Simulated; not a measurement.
# Simulated XPS, UPS and emission spectra of ZnS, part 3 of 3

Aim: the valence spectrum of ZnS from He I to hard X-rays, and which orbitals make each feature.

DFT, PBE, plane-wave PAW, default files, scalar-relativistic (the session's first sound run).

So far. Step 3 (With LDA): At this level the gap is 1.87 eV on the path. Step 4 (With PBEsol): At this level the gap is 1.98 eV on the path.

## (5) Norm-conserving files

This step: DFT, PBE, plane waves, norm-conserving files, scalar-relativistic.

Norm-conserving files need a higher cutoff and test the potentials from another side.

File input.yaml:

```yaml
crystal:
  lattice:
    - [3.824, 0.0, 0.0]
    - [-1.912, 3.3116811441, 0.0]
    - [0.0, 0.0, 31.2]
  atoms:
    - { symbol: Zn, position: [0.6666666667, 0.3333333333, 0.2] }
    - { symbol: Zn, position: [0.3333333333, 0.6666666667, 0.7] }
    - { symbol: Zn, position: [0.6666666667, 0.3333333333, 0.9] }
    - { symbol: Zn, position: [0.3333333333, 0.6666666667, 0.4] }
    - { symbol: Zn, position: [0.6666666667, 0.3333333333, 0.6] }
    - { symbol: Zn, position: [0.3333333333, 0.6666666667, 0.1] }
    - { symbol: Zn, position: [0.0, 0.0, 0.8] }
    - { symbol: Zn, position: [0.0, 0.0, 0.3] }
    - { symbol: Zn, position: [0.0, 0.0, 0.5] }
    - { symbol: Zn, position: [0.0, 0.0, 0.0] }
    - { symbol: S, position: [0.6666666667, 0.3333333333, 0.275] }
    - { symbol: S, position: [0.3333333333, 0.6666666667, 0.775] }
    - { symbol: S, position: [0.6666666667, 0.3333333333, 0.975] }
    - { symbol: S, position: [0.3333333333, 0.6666666667, 0.475] }
    - { symbol: S, position: [0.6666666667, 0.3333333333, 0.675] }
    - { symbol: S, position: [0.3333333333, 0.6666666667, 0.175] }
    - { symbol: S, position: [0.0, 0.0, 0.875] }
    - { symbol: S, position: [0.0, 0.0, 0.375] }
    - { symbol: S, position: [0.0, 0.0, 0.575] }
    - { symbol: S, position: [0.0, 0.0, 0.075] }
kpoints:
  mp_grid: { grid: [6, 6, 1] }
  band_path:
    path:
      - [[0.0, 0.0, 0.0], [0.5, 0.0, 0.0], [0.333333, 0.333333, 0.0], [0.0, 0.0, 0.0], [0.0, 0.0, 0.5], [0.5, 0.0, 0.5], [0.333333, 0.333333, 0.5], [0.0, 0.0, 0.5]]
      - [[0.5, 0.0, 0.5], [0.5, 0.0, 0.0]]
      - [[0.333333, 0.333333, 0.5], [0.333333, 0.333333, 0.0]]
    npoints: 6
scf:
  occupations: { method: fermi_dirac, width: 0.02 }
  n_extra_bands: 40
hamiltonian:
  xc: pbe
  pseudopotentials: { kind: nc }
output:
  forces: true
  stress: true
  dos:
    projected:
      site_lists:
        Zn: [0, 1, 2, 3, 4, 5, 6, 7, 8, 9]
        S: [10, 11, 12, 13, 14, 15, 16, 17, 18, 19]
    de: 0.05
    e_range: [-30, 12]
    nscf_kmesh: { grid: [12, 12, 2] }
  fatbands: true
```

The run is started by

```bash
> dft run input.yaml --threads 4 --pin off --max-ram 8192MiB --backend cpu --events-out ev --progress --plain --runs-dir out
```

Numbers of over 12 decimals in the logs are rounded to 6 here.

The log of the run:

```text
[...]
Crystal: 20 atoms, lattice volume = 395.113 Å³
Basis set: ecut = 1142.878222 eV, 34781 PW (Γ), exchange–correlation on 90×90×720 points (8 copies of the dense FFT grid, shifted against one another)
Bands: 170, of which v1, the nominal top of the filled ones, is band 130 counted from 1 (129 counted from 0)
Symmetry: 12 space group operations
[...]
k-points: 7 of 36
[...]
SCF iter   1: F=—  HF=-59887.023223 eV  |F-HF|=—  |Δ(HF+E_count)|=         —  Δρ=4.92e-2  dr2=4.78e0  ethr=3.10e-3  ⟨swp⟩=7.1  Hψ=5316  notcnv=0  defer=138
[...]
SCF iter   9: F=-59885.856835 eV  HF=-59885.856835 eV  |F-HF|=4.98e-9  |Δ(HF+E_count)|=   9.33e-8  Δρ=3.91e-6  dr2=3.63e-8  ethr=3.85e-11  ⟨swp⟩=5.4  Hψ=3973  notcnv=0
SCF 1 converged in 9 iterations: F = -59885.856835 eV  dr2 = 3.63e-8
[...]
SCF converged after 9 iterations
Free energy (F): -59885.856835 eV
[...]
Internal energy: -59885.856835 eV  (E = F + TS)
E sigma→0 (E₀):  -59885.856835 eV
Fermi energy:    8.355781 eV
[...]
--- Forces (eV/Å), atoms counted from 1 ---
  atom   1  Zn     0.00000000     0.00000000    -0.00557406
  atom   2  Zn     0.00000000    -0.00000000    -0.00557406
  atom   3  Zn     0.00000000    -0.00000000    -0.01101025
  atom   4  Zn     0.00000000     0.00000000    -0.01101025
  atom   5  Zn    -0.00000000    -0.00000000    -0.00589738
  atom   6  Zn    -0.00000000     0.00000000    -0.00589738
  atom   7  Zn     0.00000000    -0.00000000    -0.00603873
  atom   8  Zn    -0.00000000     0.00000000    -0.00603873
  atom   9  Zn     0.00000000    -0.00000000     0.00403039
  atom  10  Zn     0.00000000     0.00000000     0.00403039
  atom  11  S      0.00000000    -0.00000000     0.00610467
  atom  12  S      0.00000000     0.00000000     0.00610467
  atom  13  S      0.00000000    -0.00000000     0.03203724
  atom  14  S      0.00000000     0.00000000     0.03203724
  atom  15  S      0.00000000     0.00000000     0.00556980
  atom  16  S      0.00000000    -0.00000000     0.00556980
  atom  17  S      0.00000000     0.00000000    -0.02118078
  atom  18  S     -0.00000000    -0.00000000    -0.02118078
  atom  19  S      0.00000000     0.00000000     0.00194779
  atom  20  S      0.00000000    -0.00000000     0.00194779
  max |Σ_I F_I| component: 2.26e-5 eV/Å
--- Stress (GPa, compression-positive) ---
        1.443435       0.000000      -0.000000
       -0.000000       1.443435      -0.000000
       -0.000000       0.000000       1.609837
  P = ⅓ Tr σ = 1.4989 GPa (14.989 kbar)
--- Band table (eV; the first three rows and the last of 7) ---
  k-point 0: bands = [... 126 lower, 7.1922, 7.2751, 7.2851, 7.2851, 9.4071, 9.9989, 10.0541, 10.5224, ... 36 higher]
  k-point 1: bands = [... 126 lower, 6.9482, 6.9540, 7.0583, 7.0673, 10.5145, 10.8277, 10.9058, 11.4204, ... 36 higher]
  k-point 2: bands = [... 126 lower, 6.4869, 6.4925, 6.5676, 6.6317, 10.7846, 10.9323, 11.1554, 11.2267, ... 36 higher]
  k-point 6: bands = [... 126 lower, 5.6984, 5.7115, 5.7115, 5.8639, 11.7568, 11.8125, 11.8125, 11.8481, ... 36 higher]
```

The job ended after 13 min (4 threads of Intel Xeon Platinum 8559C (Emerald Rapids), shared host; peak memory 7.2 GiB).

This step gave:

```
free energy                                    : -59885.8568 eV
Fermi energy                                   : 8.356 eV
pressure                                       : 1.499 GPa
gap on the k-mesh                              : 2.122 eV
share of occupied states in no projected shell : 0.0114 of the occupied states in the window
gap on the path                                : 2.122 eV
least direct gap on the path                   : 2.122 eV
```

Electronic bands along the path, in eV, zero at the valence-band maximum; v1 is the highest filled band, c1 the lowest empty one:

```tsv
point	v4	v3	v2	v1	c1	c2	c3	c4
Γ	-0.09	-0.01	0.00	0.00	2.12	2.71	2.77	3.24
halfway	-0.57	-0.57	-0.46	-0.44	3.54	3.77	3.97	4.13
M	-1.02	-1.01	-0.98	-0.86	3.36	3.46	3.48	3.59
halfway	-1.38	-1.24	-1.21	-1.11	3.94	4.10	4.22	4.24
K	-1.59	-1.57	-1.57	-1.42	4.47	4.53	4.53	4.56
halfway	-1.04	-0.79	-0.60	-0.46	4.24	4.28	4.30	4.42
Γ	-0.09	-0.01	0.00	0.00	2.12	2.71	2.77	3.24
halfway	-0.06	-0.06	-0.01	-0.01	2.18	2.52	2.96	3.24
A	-0.03	-0.03	-0.03	-0.03	2.32	2.32	3.14	3.14
halfway	-0.55	-0.55	-0.47	-0.47	3.63	3.63	4.09	4.09
L	-1.05	-1.05	-0.90	-0.90	3.36	3.36	3.66	3.66
halfway	-1.29	-1.29	-1.15	-1.15	3.99	3.99	4.33	4.33
H	-1.54	-1.54	-1.49	-1.49	4.42	4.42	4.60	4.60
halfway	-0.94	-0.94	-0.52	-0.52	4.26	4.26	4.32	4.32
A	-0.03	-0.03	-0.03	-0.03	2.32	2.32	3.14	3.14
jump to L	-1.05	-1.05	-0.90	-0.90	3.36	3.36	3.66	3.66
halfway	-1.09	-1.00	-0.95	-0.87	3.34	3.41	3.54	3.65
M	-1.02	-1.01	-0.98	-0.86	3.36	3.46	3.48	3.59
jump to H	-1.54	-1.54	-1.49	-1.49	4.42	4.42	4.60	4.60
halfway	-1.55	-1.55	-1.55	-1.44	4.45	4.45	4.50	4.69
K	-1.59	-1.57	-1.57	-1.42	4.47	4.53	4.53	4.56
```

Of the projections kept (Zn s, Zn d, S s, S p, not projected), the largest for each band there; the rest of the weight can lie on other orbitals:

```tsv
point	v4	v3	v2	v1	c1	c2	c3	c4
Γ	S p 0.89	S p 0.89	S p 0.89	S p 0.89	Zn s 0.63	Zn s 0.56	Zn s 0.56	Zn s 0.52
M	S p 0.89	S p 0.89	S p 0.88	S p 0.89	Zn s 0.43	not projected 0.54	not projected 0.78	not projected 0.68
K	S p 0.88	S p 0.89	S p 0.89	S p 0.89	not projected 0.58	not projected 0.71	not projected 0.71	not projected 0.64
Γ	S p 0.89	S p 0.89	S p 0.89	S p 0.89	Zn s 0.63	Zn s 0.56	Zn s 0.56	Zn s 0.52
A	S p 0.89	S p 0.89	S p 0.89	S p 0.89	Zn s 0.60	Zn s 0.60	Zn s 0.54	Zn s 0.54
L	S p 0.87	S p 0.87	S p 0.89	S p 0.89	not projected 0.52	not projected 0.52	not projected 0.56	not projected 0.56
```

This run's widths, added to any smearing of the DOS itself: Gaussian 0.6 eV, Lorentzian 0.05 eV plus 0.03 an eV of depth. The intensity by binding energy, zero at the valence-band maximum; values in % of the maximum within 13 eV:

```tsv
binding energy (eV)	21.2 eV	150 eV	1486.7 eV	5414.7 eV
-1	0.746	0.127	0.148	0.189
0	12.5	0.839	0.981	1.04
1	86.3	5.06	6.07	6.80
2	87.2	5.27	6.60	8.97
3	45.2	3.56	4.73	8.36
4	30.0	4.27	6.11	14.6
5	28.0	9.71	11.0	14.8
6	98.5	99.8	99.8	65.7
7	8.27	6.94	7.02	5.07
8	1.39	1.14	1.25	1.32
9	0.634	0.516	0.679	1.25
10	0.374	0.347	0.694	2.17
11	-	0.498	1.91	8.16
12	-	3.96	20.5	94.4
13	-	1.10	5.91	28.2
14	-	0.194	0.779	3.43
```

Spectra as before, but with a recipe of its own (widths, and in some runs the light), which changes peak heights and what is resolved: Gaussian 0.6 eV, Lorentzian 0.05 eV plus 0.03 times the binding energy, linear light, analyser at 0°, Fermi edge at 20 K; some photon energies differ too.

Side by side:

```tsv
quantity	this run	base run	difference
gap on the path (eV)	2.122	2.1183	0.00370
least direct gap on the path (eV)	2.122	2.1183	0.00370
gap on the k-mesh (eV)	2.1220	2.1183	0.00368
```

The gap on the path, least direct gap on the path and gap on the k-mesh move by 0.00 eV at most against the base run, so this change doesn't matter for them.

## (6) Other settings: basis.xc_grid = 3 and total_charge = -1

This step: DFT, PBE, plane-wave PAW, default files, scalar-relativistic; changed: basis.xc_grid = 3, total_charge = -1.

Some settings are changed to see whether the read-outs move.

input.yaml: that of step 5 with these lines changed.

```diff
@@ -28,8 +28,2 @@
   mp_grid: { grid: [6, 6, 1] }
-  band_path:
-    path:
-      - [[0.0, 0.0, 0.0], [0.5, 0.0, 0.0], [0.333333, 0.333333, 0.0], [0.0, 0.0, 0.0], [0.0, 0.0, 0.5], [0.5, 0.0, 0.5], [0.333333, 0.333333, 0.5], [0.0, 0.0, 0.5]]
-      - [[0.5, 0.0, 0.5], [0.5, 0.0, 0.0]]
-      - [[0.333333, 0.333333, 0.5], [0.333333, 0.333333, 0.0]]
-    npoints: 6
 scf:
@@ -39,3 +33,3 @@
   xc: pbe
-  pseudopotentials: { kind: nc }
+  pseudopotentials: { kind: paw }
 output:
@@ -51,2 +45,4 @@
     nscf_kmesh: { grid: [12, 12, 2] }
-  fatbands: true
+basis:
+  xc_grid: 3
+total_charge: -1
```

The log of the run:

```text
[...]
Crystal: 20 atoms, lattice volume = 395.113 Å³
Basis set: ecut = 420 eV, 7725 PW (Γ), exchange–correlation on 81×81×648 points (27 copies of the dense FFT grid, shifted against one another)
Bands: 131, of which v1, the nominal top of the filled ones, is band 91 counted from 1 (90 counted from 0)
Symmetry: 12 space group operations
[...]
k-points: 7 of 36
[...]
SCF iter   1: F=—  HF=-42218.955450 eV  |F-HF|=—  |Δ(HF+E_count)|=         —  Δρ=2.66e-2  dr2=1.70e0  ethr=1.77e-3  ⟨swp⟩=7.4  Hψ=4199  notcnv=0  defer=86
[...]
SCF iter  11: F=-42218.369281 eV  HF=-42218.369281 eV  |F-HF|=3.94e-8  |Δ(HF+E_count)|=   1.41e-7  Δρ=2.45e-6  dr2=8.15e-8  ethr=5.52e-11  ⟨swp⟩=11.3  Hψ=5268  notcnv=0
SCF 1 converged in 11 iterations: F = -42218.369281 eV  dr2 = 8.15e-8
[...]
SCF converged after 11 iterations
Free energy (F): -42218.369281 eV
[...]
Internal energy: -42218.362804 eV  (E = F + TS)
E sigma→0 (E₀):  -42218.366042 eV
Entropy (-TS):   -0.006477 eV (-0.324 meV/atom)
Fermi energy:    9.136560 eV
[...]
--- Forces (eV/Å), atoms counted from 1 ---
  atom   1  Zn     0.00000000     0.00000000    -0.03174810
  atom   2  Zn     0.00000000    -0.00000000    -0.03174810
  atom   3  Zn     0.00000000    -0.00000000    -0.04671756
  atom   4  Zn     0.00000000     0.00000000    -0.04671756
  atom   5  Zn     0.00000000    -0.00000000    -0.01656328
  atom   6  Zn     0.00000000     0.00000000    -0.01656328
  atom   7  Zn     0.00000000    -0.00000000    -0.01767299
  atom   8  Zn     0.00000000     0.00000000    -0.01767299
  atom   9  Zn     0.00000000    -0.00000000    -0.02569416
  atom  10  Zn     0.00000000     0.00000000    -0.02569416
  atom  11  S      0.00000000    -0.00000000     0.04038053
  atom  12  S      0.00000000     0.00000000     0.04038053
  atom  13  S     -0.00000000    -0.00000000     0.04349571
  atom  14  S     -0.00000000     0.00000000     0.04349571
  atom  15  S      0.00000000     0.00000000     0.02820289
  atom  16  S      0.00000000    -0.00000000     0.02820289
  atom  17  S      0.00000000     0.00000000     0.00079788
  atom  18  S      0.00000000    -0.00000000     0.00079788
  atom  19  S      0.00000000     0.00000000     0.02550790
  atom  20  S      0.00000000    -0.00000000     0.02550790
  max |Σ_I F_I| component: 2.24e-5 eV/Å
--- Stress (GPa, compression-positive) ---
        3.181986      -0.000000       0.000000
        0.000000       3.181986       0.000000
        0.000000      -0.000000       2.946667
  P = ⅓ Tr σ = 3.1035 GPa (31.035 kbar)
--- Band table (eV; the first three rows and the last of 7) ---
  k-point 0: bands = [... 87 lower, 5.7514, 5.7624, 5.7624, 7.8292, 8.4287, 8.4852, 8.9578, 8.9794, ... 36 higher]
  k-point 1: bands = [... 87 lower, 5.4294, 5.5325, 5.5430, 8.9465, 9.2607, 9.3411, 9.8592, 9.9196, ... 36 higher]
  k-point 2: bands = [... 87 lower, 4.9636, 5.0375, 5.1041, 9.2121, 9.3517, 9.5709, 9.6485, 9.6938, ... 36 higher]
  k-point 6: bands = [... 87 lower, 4.1759, 4.1759, 4.3286, 10.1787, 10.2215, 10.2215, 10.2634, 10.2634, ... 36 higher]
```

Elapsed: 59 s, on 4 threads; peak memory 2.6 GiB.

This run has no spin polarisation although its electron count is odd.

Numbers from this step:

* free energy: -42218.3693 eV
* energy at zero smearing: -42218.3660 eV
* smearing term TS: 0.006477 eV
* Fermi energy: 9.137 eV
* pressure: 3.104 GPa
* zero of energy: Fermi level
* share of occupied states in no projected shell: 0.0113 of the occupied states in the window
* DOS at the Fermi level: 4.067 states/eV/cell

The DOS has structure finer than the step of the table below, so its rows give means over 1 eV, whole bins alone (the curve runs from -18.1 to 5.33 eV). Peaks (eV: height): total -15.4: 39.1, -9.7: 212, -9.3: 236; Zn 3d -9.7: 186, -9.3: 233; S 3p -9.7: 23.4, -8.1: 12.1, -5.1: 17.0, 1.0: 3.10; Zn 4s -15.7: 2.88, -8.1: 5.47, 0.8: 5.93, 2.4: 2.79; Zn 4p* 2.6: 13.1, 3.5: 20.3, 3.9: 16.2, 4.3: 15.1.

* holds the states left over by the projection beside any projected weight of its own. The DOS by E, zero at the Fermi level; means over each step; values in states/eV/cell:

```tsv
E (eV)	total	Zn 3d	S 3p	Zn 4s	Zn 4p*	S 3s
-17	0.150	3.7e-4	3.7e-4	0.0512	0	0.0977
-16	13.3	0.415	0.0812	1.91	0	10.9
-15	6.52	0.336	0.0133	0.184	0	5.95
-14	0	0	0	0	0	0
-13	0	0	0	0	0	0
-12	0	0	0	0	0	0
-11	0	0	0	0	0	0
-10	43.6	38.3	4.73	0.564	0.0558	0.0103
-9	56.7	53.9	1.78	0.607	0.0978	0.348
-8	12.1	2.09	6.74	2.72	0.134	0.423
-7	5.47	1.02	3.22	0.713	0.121	0.397
-6	14.3	1.36	11.7	0.464	0.529	0.269
-5	18.3	1.52	15.7	0.233	0.695	0.139
-4	9.41	0.838	8.21	0.0425	0.283	0.0295
-3	0.100	0.00973	0.0891	1.6e-5	0.00151	0
-2	0	0	0	0	0	0
-1	0.183	6.7e-4	0.0251	0.104	0.00313	0.0504
0	4.56	0.0149	0.690	1.76	1.65	0.435
1	14.7	0.0520	2.52	4.79	6.74	0.598
2	10.4	0.0276	1.55	2.31	6.41	0.121
3	12.9	0.0233	0.852	1.05	10.9	0.0560
4	15.9	0.0269	0.557	0.508	14.7	0.0380
```

Maxima picked by a test of local sharpness, so broad peaks and shoulders can be missing; peaks within 0.45 eV of a curve's cut are left out. Valence peaks, by row:

```tsv
photon energy (eV)	binding energy (eV)	height (% of the maximum within 13 eV)	main shell	its share (%)
21.2	9.5	81.1	Zn 3d	61.03
21.2	8	47.42	S 3p	84.18
21.2	4.85	100	S 3p	97.68
60	15.6	7.967	S 3s	82.47
60	9.4	100	Zn 3d	97.12
1487	15.6	18.75	S 3s	89.36
1487	9.4	100	Zn 3d	96.69
5950	15.6	141.9	S 3s	92.34
5950	9.4	100	Zn 3d	81.76
5950	8.05	48.33	Zn 4s	50.54
5950	0.15	11.22	Zn 4s	60.67
8048	15.6	212	S 3s	91.86
8048	9.4	100	Zn 3d	72.47
8048	8	67.35	Zn 4s	61.02
8048	0.15	17.58	Zn 4s	64.42
```

Spectra as before, but with a recipe of its own (widths, and in some runs the light), which changes peak heights and what is resolved: Gaussian 0.3 eV, Lorentzian 0.1 eV plus 0.08 times the binding energy, linear light, analyser at 0°, Fermi edge at 20 K; some photon energies differ too.

## (7) Outcome

```
least gap on the mesh and the path                           : 2.12 eV
strongest listed peak within 13 eV of the zero, at 1486.7 eV : 6.0 eV binding, mostly Zn 3d
strongest listed peak within 13 eV of the zero, at 21.2 eV   : 6.0 eV binding, mostly Zn 3d
Zn 3d centre of the filled part                              : -5.82 eV (10.0 states an atom)
PBE (1.7 min on 4 threads)                                   : gap 2.12 eV, highest Al Kα peak within 13 eV at 6.0 eV (Zn 3d)
LDA (1.8 min on 4 threads)                                   : gap 1.87 eV, highest Al Kα peak within 13 eV at 6.2 eV (Zn 3d)
PBEsol (2 min on 4 threads)                                  : gap 1.98 eV, highest Al Kα peak within 13 eV at 6.0 eV (Zn 3d)
norm-conserving files (13 min on 4 threads)                  : gap 2.12 eV, highest Al Kα peak within 13 eV at 6.0 eV (Zn 3d)
other settings (59 s on 4 threads)                           : no clear gap, highest Al Kα peak within 13 eV at 9.4 eV (Zn 3d)
```

In words: ZnS is an insulator or semiconductor at the base level (gap 2.12 eV), and its valence spectrum changes with photon energy as the shells' cross sections do. At 21.2 eV the valence spectrum has its highest listed peaks within 10.6 eV at 1.3 eV (S 3p), 4.6 eV (S 3p) and 6.0 eV (Zn 3d). At 1486.7 eV the valence spectrum has its highest listed peak within 13 eV at 6.0 eV (Zn 3d). The shell named is the one with most of the intensity, cross sections included, not always the one with most states there. In the main run, from 1486.7 eV towards hard X-rays the S 3s share grows by 40 points, as its cross section falls more slowly with photon energy than those of the shells it gains on. With LDA, the gap on the path moves from 2.12 to 1.87 eV. With PBEsol, the gap on the path moves from 2.12 to 1.98 eV. With potentials nc, the gap on the path stays within 0.02 eV. At 21.2 eV the area is led by S 3p (59 %), at 9251.7 eV by S 3s (53 %), a shell that the model's window at 21.2 eV leaves out. Kohn–Sham levels aren't quasiparticle energies, so peak positions are approximate. Semilocal functionals underbind filled localised shells, so the Zn 3d peak should lie deeper in a measurement, and spin–orbit coupling splits d and f lines of heavy atoms. Each run has its own recipe for the spectra (widths, photon energies, in some runs the light), so peak heights and places can differ between runs for that reason too. Semilocal Kohn–Sham gaps are too small as a rule.

[Logs are printed without paths, hosts, clocks, repeated set-up lines and the standing remarks that a program may print on its own settings, such as how far it seeks lower states.]

[Hosts, paths, dates, database ids (printed as entryN), source tags and the programs' standing remarks are cut or masked in the printed files.]

[Maps of the electrostatic potential energy from the program leave out the sawtooth potential of an applied field or a dipole correction, so their vacuum need not be flat; work functions include it.]

[Peak lists hold at most the 14 tallest peaks of each spectrum; further lines can be left out.]
